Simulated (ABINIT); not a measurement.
# Beyond one shot: Mg2Ge (Fm-3m)

Wanted: G0W0 and self-consistent gaps of Mg2Ge (Fm-3m), with the cost of the cycles.

Main program and level: ABINIT 10.8.3; PBE and many-body steps on it, plane waves.

Report form: the programs' logs are mostly left out.

The database entry behind the starting cell differs from later determinations by our own check (0.1 to 0.3 % short, probably kX units), so it need not match the best structure at ambient conditions.

### 1. The starting structure

The structure is cubic, space group Fm-3m (No. 225). Conventional cell: a = 6.378 Å, b = 6.378 Å, c = 6.378 Å, α = 90.00°, β = 90.00°, γ = 90.00°. Mg has 4 Ge at 2.76 Å nearest. Ge has 8 Mg at 2.76 Å nearest. Farther neighbours are not listed.

Coordinates:

```cif
data_structure
_symmetry_space_group_name_H-M 'P 1'
_symmetry_Int_Tables_number 1
_cell_length_a 4.5099
_cell_length_b 4.5099
_cell_length_c 4.5099
_cell_angle_alpha 60.000
_cell_angle_beta 60.000
_cell_angle_gamma 60.000
_cell_volume 64.86
loop_
_atom_site_label
_atom_site_type_symbol
_atom_site_fract_x
_atom_site_fract_y
_atom_site_fract_z
_atom_site_occupancy
Mg1 Mg 0.25000 0.25000 0.25000 1
Mg2 Mg 0.75000 0.75000 0.75000 1
Ge3 Ge 0.00000 0.00000 0.00000 1
```

The cell and positions come from the Crystallography Open Database and are kept as given unless a step says otherwise.

### 2. Empty states on the mesh, 4×4×4 mesh, 156 bands

This step: ABINIT 10.8.3; DFT, PBE, plane waves, norm-conserving pseudopotentials.

The sums over transitions need many empty states on a uniform mesh; this step solves for them.

Contents of run.abi:

```
acell 3*1.0 Angstrom
rprim 
  -0.000000000000 3.189000000000 3.189000000000
  3.189000000000 -0.000000000000 3.189000000000
  3.189000000000 3.189000000000 -0.000000000000
ntypat 2
znucl 12 32
natom 3
typat 1 1 2
xred 
  0.250000000000 0.250000000000 0.250000000000
  0.750000000000 0.750000000000 0.750000000000
  0.000000000000 0.000000000000 0.000000000000
pp_dirpath "pseudos"
pseudos "Mg.upf, Ge.upf"
ecut 56
ngkpt 4 4 4
nshiftk 1
shiftk 0 0 0
kptopt 1
chksymbreak 0
iscf -2
irdden 1
istwfk *1
nband 156
nbdbuf 14
tolwfr 1e-09
nstep 60
prtvol 0
indata_prefix "in"
outdata_prefix "out"
tmpdata_prefix "tmp"
```

On the command line:

```bash
$ OMP_NUM_THREADS=1 mpirun -n 4 abinit run.abi > log
```

Wall time 87 s (4 MPI ranks of Intel Xeon 6975P-C (Granite Rapids), shared host); peak memory 0.58 GiB.

This step gave:

* gap: 0.1350 eV
* k of the valence top: 0, 0, 0
* k of the conduction bottom: 0.5, 0.5, 0
* least direct gap: 1.045 eV
* k points computed: 8
* lowest point of the top converged band, above the valence top: 77.4586 eV

On this mesh the gap is 0.135 eV.

The density comes from a self-consistent run that is not shown.

### 3. Screening, 4×4×4 mesh, 142 bands, screening to 130.6 eV

The RPA dielectric matrix is built and inverted for each q.

This step: RPA screening on PBE, plane waves, norm-conserving pseudopotentials.

Changes to run.abi since step 2:

```diff
@@ -21,10 +21,11 @@
 chksymbreak 0
-iscf -2
-irdden 1
 istwfk *1
-nband 156
-nbdbuf 14
-tolwfr 1e-09
-nstep 60
-prtvol 0
+occopt 1
+irdwfk 1
+optdriver 3
+nband 142
+ecuteps 4.8
+inclvkb 2
+awtr 1
+symchi 1
 indata_prefix "in"
```

Run time: 2.1 min. Hardware: 4 MPI ranks; peak memory 2.4 GiB; 8.4 min of CPU time.

Numbers from this step:

| Quantity | Value |
| --- | --- |
| ε∞ with local fields, on this mesh, along the program's q direction | 37.37 |
| the same without local fields | 41.96 |
| plasma frequency | 29.88 eV |
| plane waves in the screening matrix | 229 |

Local fields lower ε∞ by 11 %.

### 4. G0W0

The self-energy is evaluated for the states that the input lists, and the levels follow from it, in one-shot runs by the linearised quasiparticle equation.

This step: G0W0 on PBE, plane waves, norm-conserving pseudopotentials.

Changes to run.abi since step 3:

```diff
@@ -24,8 +24,17 @@
 irdwfk 1
-optdriver 3
+optdriver 4
 nband 142
+gwcalctyp 0
+ecutsigx 56
+symsigma 1
+nkptgw 2
+kptgw 
+  0.0000000000 0.0000000000 0.0000000000
+  0.5000000000 0.5000000000 0.0000000000
+bdgw 
+  19 25
+  20 23
 ecuteps 4.8
-inclvkb 2
-awtr 1
-symchi 1
+irdscr 1
+ppmodel 1
 indata_prefix "in"
```

Wall time 15 s (4 MPI ranks); peak memory 2 GiB; 59 s of CPU time.

This step gave:

| Property | Result |
| --- | --- |
| G0W0 gap on the points computed | 0.4450 eV |
| starting gap on the mesh | 0.1350 eV |
| k of the valence top | 0, 0, 0 |
| k of the conduction bottom | 0.5, 0.5, 0 |
| Z at the valence top | 0.777 |
| Z at the conduction bottom | 0.789 |
| least direct G0W0 gap on the computed points | 1.607 eV |

The gap on the mesh goes from 0.13 eV to 0.45 eV, a correction of +0.31 eV.

### 5. evGW0, cycle 1

This step: evGW0 on PBE, plane waves, norm-conserving pseudopotentials.

Changes to run.abi since step 4:

```diff
@@ -26,12 +26,24 @@
 nband 142
-gwcalctyp 0
+gwcalctyp 10
 ecutsigx 56
 symsigma 1
-nkptgw 2
+nkptgw 8
 kptgw 
   0.0000000000 0.0000000000 0.0000000000
+  0.2500000000 0.0000000000 0.0000000000
+  0.5000000000 0.0000000000 0.0000000000
+  0.2500000000 0.2500000000 0.0000000000
+  0.5000000000 0.2500000000 0.0000000000
+  -0.2500000000 0.2500000000 0.0000000000
   0.5000000000 0.5000000000 0.0000000000
+  -0.2500000000 0.5000000000 0.2500000000
 bdgw 
-  19 25
-  20 23
+  18 25
+  18 25
+  18 25
+  18 25
+  18 25
+  18 25
+  18 25
+  18 25
 ecuteps 4.8
```

Run time: 2.2 min. Hardware: 4 MPI ranks; peak memory 2.6 GiB.

This step gave:

```
quasiparticle gap on the mesh                         : 0.5370 eV
gap of the density functional on the mesh             : 0.1350 eV
k of the valence top                                  : 0, 0, 0
k of the conduction bottom                            : 0.5, 0.5, 0
Z at the valence top                                  : 0.777
Z at the conduction bottom                            : 0.789
least direct quasiparticle gap on the computed points : 1.766 eV
```

Against G0W0 in ABINIT (4×4×4 mesh, 142 bands, screening to 130.6 eV, Godby-Needs plasmon pole), the gap moves by +0.092 eV. This first cycle still uses the starting levels; it takes the full correction, at all points of the mesh, and its linearised value is 0.445 eV.

### 6. evGW0, cycle 2

The corrected levels of the last cycle go back in.

Changes to run.abi since step 5:

```diff
@@ -51,2 +51,3 @@
 ppmodel 1
+irdqps 1
 indata_prefix "in"
```

Wall time 2.2 min (4 MPI ranks); peak memory 2.6 GiB; 8.8 min of CPU time.

Numbers from this step:

```
quasiparticle gap on the mesh                         : 0.4850 eV
gap of the density functional on the mesh             : 0.1350 eV
k of the valence top                                  : 0, 0, 0
k of the conduction bottom                            : 0.5, 0.5, 0
least direct quasiparticle gap on the computed points : 1.662 eV
```

Against the cycle before, the gap moves by −0.052 eV.

### 7. evGW0, cycle 3

run.abi is that of step 6.

Elapsed: 2.2 min, on 4 MPI ranks; peak memory 2.6 GiB.

This step gave:

```yaml
quasiparticle_gap_on_the_mesh: 0.4930 eV
gap_of_the_density_functional_on_the_mesh: 0.1350 eV
k_of_the_valence_top: 0, 0, 0
k_of_the_conduction_bottom: 0.5, 0.5, 0
least_direct_quasiparticle_gap_on_the_computed_points: 1.678 eV
```

Against the cycle before, the gap moves by +0.008 eV.

### 8. Screening, 4×4×4 mesh, 142 bands, screening to 130.6 eV

This step: RPA screening on PBE, plane waves, norm-conserving pseudopotentials.

Contents of run.abi:

```
acell 3*1.0 Angstrom
rprim 
  -0.000000000000 3.189000000000 3.189000000000
  3.189000000000 -0.000000000000 3.189000000000
  3.189000000000 3.189000000000 -0.000000000000
ntypat 2
znucl 12 32
natom 3
typat 1 1 2
xred 
  0.250000000000 0.250000000000 0.250000000000
  0.750000000000 0.750000000000 0.750000000000
  0.000000000000 0.000000000000 0.000000000000
pp_dirpath "pseudos"
pseudos "Mg.upf, Ge.upf"
ecut 56
ngkpt 4 4 4
nshiftk 1
shiftk 0 0 0
kptopt 1
chksymbreak 0
istwfk *1
occopt 1
irdwfk 1
optdriver 3
nband 142
ecuteps 4.8
inclvkb 2
awtr 1
symchi 1
gwcalctyp 10
mbpt_sciss 0.557 eV
nqptdm 1
qptdm 
  0 0 0
indata_prefix "in"
outdata_prefix "out"
tmpdata_prefix "tmp"
```

Run time: 22 s. Hardware: 4 MPI ranks; peak memory 2.4 GiB; 89 s of CPU time.

Numbers from this step:

| Property | Result |
| --- | --- |
| ε∞ with local fields, on this mesh, along the program's q direction | 29.50 |
| the same without local fields | 32.71 |
| plasma frequency | 29.88 eV |
| plane waves in the screening matrix | 229 |

This screening uses the functional's bands under a rigid shift, the mean opening of the cycle before.

### 9. Screening, 4×4×4 mesh, 142 bands, screening to 130.6 eV

This step: RPA screening on PBE from quasiparticle energies, plane waves, norm-conserving pseudopotentials.

Changes to run.abi since step 8:

```diff
@@ -30,7 +30,13 @@
 symchi 1
+irdqps 1
 gwcalctyp 10
-mbpt_sciss 0.557 eV
-nqptdm 1
+nqptdm 7
 qptdm 
-  0 0 0
+  0.2500000000 0.0000000000 0.0000000000
+  0.5000000000 0.0000000000 0.0000000000
+  0.2500000000 0.2500000000 0.0000000000
+  0.5000000000 0.2500000000 0.0000000000
+  -0.2500000000 0.2500000000 0.0000000000
+  0.5000000000 0.5000000000 0.0000000000
+  -0.2500000000 0.5000000000 0.2500000000
 indata_prefix "in"
```

Contents of mrgscr.stdin:

```
2
merged
q0_SCR
out_SCR
1
```

On the command line:

```bash
$ OMP_NUM_THREADS=1 mpirun -n 4 abinit run.abi > log; mrgscr < mrgscr.stdin
```

It took 1.8 min on 4 MPI ranks; peak memory 2.3 GiB; 7.1 min of CPU time.

This step gave:

| Item | Value |
| --- | --- |
| plasma frequency | 29.88 eV |
| plane waves in the screening matrix | 229 |

This screening reads the quasiparticle levels of the cycle before.

### 10. evGW, cycle 1

This step: evGW on PBE, plane waves, norm-conserving pseudopotentials.

Changes to run.abi since step 9:

```diff
@@ -24,12 +24,10 @@
 irdwfk 1
-optdriver 3
+optdriver 4
 nband 142
-ecuteps 4.8
-inclvkb 2
-awtr 1
-symchi 1
-irdqps 1
 gwcalctyp 10
-nqptdm 7
-qptdm 
+ecutsigx 56
+symsigma 1
+nkptgw 8
+kptgw 
+  0.0000000000 0.0000000000 0.0000000000
   0.2500000000 0.0000000000 0.0000000000
@@ -41,2 +39,15 @@
   -0.2500000000 0.5000000000 0.2500000000
+bdgw 
+  18 25
+  18 25
+  18 25
+  18 25
+  18 25
+  18 25
+  18 25
+  18 25
+ecuteps 4.8
+irdscr 1
+ppmodel 1
+irdqps 1
 indata_prefix "in"
```

On the command line:

```bash
$ OMP_NUM_THREADS=1 mpirun -n 4 abinit run.abi > log
```

It took 2.2 min on 4 MPI ranks; peak memory 2.6 GiB; 8.7 min of CPU time.

This step gave:

* quasiparticle gap on the mesh: 0.5550 eV
* gap of the density functional on the mesh: 0.1350 eV
* k of the valence top: 0, 0, 0
* k of the conduction bottom: 0.5, 0.5, 0
* least direct quasiparticle gap on the computed points: 1.743 eV

Against G0W0 in ABINIT (4×4×4 mesh, 142 bands, screening to 130.6 eV, Godby-Needs plasmon pole), the gap moves by +0.110 eV.

### 11. Screening, 4×4×4 mesh, 142 bands, screening to 130.6 eV

This step: RPA screening on PBE, plane waves, norm-conserving pseudopotentials.

Contents of run.abi:

```
acell 3*1.0 Angstrom
rprim 
  -0.000000000000 3.189000000000 3.189000000000
  3.189000000000 -0.000000000000 3.189000000000
  3.189000000000 3.189000000000 -0.000000000000
ntypat 2
znucl 12 32
natom 3
typat 1 1 2
xred 
  0.250000000000 0.250000000000 0.250000000000
  0.750000000000 0.750000000000 0.750000000000
  0.000000000000 0.000000000000 0.000000000000
pp_dirpath "pseudos"
pseudos "Mg.upf, Ge.upf"
ecut 56
ngkpt 4 4 4
nshiftk 1
shiftk 0 0 0
kptopt 1
chksymbreak 0
istwfk *1
occopt 1
irdwfk 1
optdriver 3
nband 142
ecuteps 4.8
inclvkb 2
awtr 1
symchi 1
gwcalctyp 10
mbpt_sciss 0.633 eV
nqptdm 1
qptdm 
  0 0 0
indata_prefix "in"
outdata_prefix "out"
tmpdata_prefix "tmp"
```

Wall time 23 s (4 MPI ranks); peak memory 2.4 GiB.

Numbers from this step:

- ε∞ with local fields, on this mesh, along the program's q direction: 28.71
- the same without local fields: 31.79
- plasma frequency: 29.88 eV
- plane waves in the screening matrix: 229

This screening uses the functional's bands under a rigid shift, the mean opening of the cycle before.

### 12. Screening, 4×4×4 mesh, 142 bands, screening to 130.6 eV

This step: RPA screening on PBE from quasiparticle energies, plane waves, norm-conserving pseudopotentials.

Changes to run.abi since step 11:

```diff
@@ -30,7 +30,13 @@
 symchi 1
+irdqps 1
 gwcalctyp 10
-mbpt_sciss 0.633 eV
-nqptdm 1
+nqptdm 7
 qptdm 
-  0 0 0
+  0.2500000000 0.0000000000 0.0000000000
+  0.5000000000 0.0000000000 0.0000000000
+  0.2500000000 0.2500000000 0.0000000000
+  0.5000000000 0.2500000000 0.0000000000
+  -0.2500000000 0.2500000000 0.0000000000
+  0.5000000000 0.5000000000 0.0000000000
+  -0.2500000000 0.5000000000 0.2500000000
 indata_prefix "in"
```

mrgscr.stdin is that of step 9.

On the command line:

```bash
$ OMP_NUM_THREADS=1 mpirun -n 4 abinit run.abi > log; mrgscr < mrgscr.stdin
```

The job ended after 1.8 min (4 MPI ranks; peak memory 2.3 GiB; 7.2 min of CPU time).

This step gave:

* plasma frequency: 29.88 eV
* plane waves in the screening matrix: 229

This screening reads the quasiparticle levels of the cycle before.

### 13. evGW, cycle 2

This step: evGW on PBE, plane waves, norm-conserving pseudopotentials.

Changes to run.abi since step 12:

```diff
@@ -24,12 +24,10 @@
 irdwfk 1
-optdriver 3
+optdriver 4
 nband 142
-ecuteps 4.8
-inclvkb 2
-awtr 1
-symchi 1
-irdqps 1
 gwcalctyp 10
-nqptdm 7
-qptdm 
+ecutsigx 56
+symsigma 1
+nkptgw 8
+kptgw 
+  0.0000000000 0.0000000000 0.0000000000
   0.2500000000 0.0000000000 0.0000000000
@@ -41,2 +39,15 @@
   -0.2500000000 0.5000000000 0.2500000000
+bdgw 
+  18 25
+  18 25
+  18 25
+  18 25
+  18 25
+  18 25
+  18 25
+  18 25
+ecuteps 4.8
+irdscr 1
+ppmodel 1
+irdqps 1
 indata_prefix "in"
```

On the command line:

```bash
$ OMP_NUM_THREADS=1 mpirun -n 4 abinit run.abi > log
```

The job ended after 2.2 min (4 MPI ranks; peak memory 2.6 GiB).

Numbers from this step:

```yaml
quasiparticle_gap_on_the_mesh: 0.5590 eV
gap_of_the_density_functional_on_the_mesh: 0.1350 eV
k_of_the_valence_top: 0, 0, 0
k_of_the_conduction_bottom: 0.5, 0.5, 0
least_direct_quasiparticle_gap_on_the_computed_points: 1.746 eV
```

Against the cycle before, the gap moves by +0.004 eV.

### 14. Side by side

Times are wall times on 4 MPI ranks of Intel Xeon 6975P-C (Granite Rapids), shared host, good to a factor of about two. A run's time includes the screening step that it read.

```
           run   mesh  bands  screening cutoff (eV)  DFT gap (eV)  gap on the mesh (eV)  direct (eV)  ε∞ used     time
          G0W0  4×4×4    142                  130.6         0.135                 0.445        1.607    37.37  2.4 min
evGW0, cycle 1  4×4×4    142                  130.6         0.135                 0.537        1.766    37.37  4.3 min
evGW0, cycle 2  4×4×4    142                  130.6         0.135                 0.485        1.662    37.37  4.3 min
evGW0, cycle 3  4×4×4    142                  130.6         0.135                 0.493        1.678    37.37  4.3 min
 evGW, cycle 1  4×4×4    142                  130.6         0.135                 0.555        1.743    29.50  4.3 min
 evGW, cycle 2  4×4×4    142                  130.6         0.135                 0.559        1.746    28.71  4.4 min
```

### 15. Summary of results

* G0W0: 0.445 eV
* evGW0, cycle 1: 0.537 eV
* evGW0, cycle 2: 0.485 eV
* evGW0, cycle 3: 0.493 eV
* evGW, cycle 1: 0.555 eV
* evGW, cycle 2: 0.559 eV
* known limits: not at the basis limit; mesh may overstate the screening; no spin-orbit coupling; coarse k mesh

In words: Only the bands that the input lists are updated; the others, empty or deep, keep the functional's energies or take a rigid shift. The evGW loop starts from the last levels of evGW0, so its cycles and time come on top of those. evGW0 ends at 0.49 eV, +0.05 eV from G0W0, after 3 cycles that took 6.6 min beside the first screening; the last moved the gap by 0.008 eV. evGW ends at 0.56 eV, +0.11 eV from G0W0, after 2 cycles that took 8.7 min beside the first screening; the last moved the gap by 0.004 eV. The first cycle of evGW0 takes the full correction, without the factor Z, so it overshoots the one-shot value. Bands and cutoff are finite, so the gap is not at the basis limit. The miss can reach some tenths of an eV and take either sign; the mesh is an error of its own. The 4×4×4 mesh is coarse for this cell, which bears on the long-range parts of exchange and screening. The RPA ε∞ on this mesh reaches over 25; with a narrow direct gap a coarse mesh can overstate it, and the correction is then too small. In the updated screening the q = 0 part is built from Kohn-Sham bands under a rigid shift, the other q from the quasiparticle levels. The many-body steps are scalar-relativistic: spin-orbit coupling is not in them.

[Paths, hosts, dates, memory and timing lines, banners, echoed tables and standing remarks are left out of the program output.]

[Logs are printed without paths, hosts, clocks, repeated set-up lines and the standing remarks that a program may print on its own settings, such as how far it seeks lower states.]

[Runs of the session that timed out or met a known fault of the program may be left out.]

[Hosts, paths, dates, database ids (printed as entryN), source tags and the programs' standing remarks are cut or masked in the printed files.]

[G0W0 gaps are taken among the corrected bands and points alone; a level outside them can change the order at an edge.]

[Where the unnamed code stands beside ABINIT at settings called matched, ABINIT's density can come from a denser mesh and the files from another edition; pairs whose starting gaps differed by over 0.03 eV were left out, so agreement reads better than it is.]
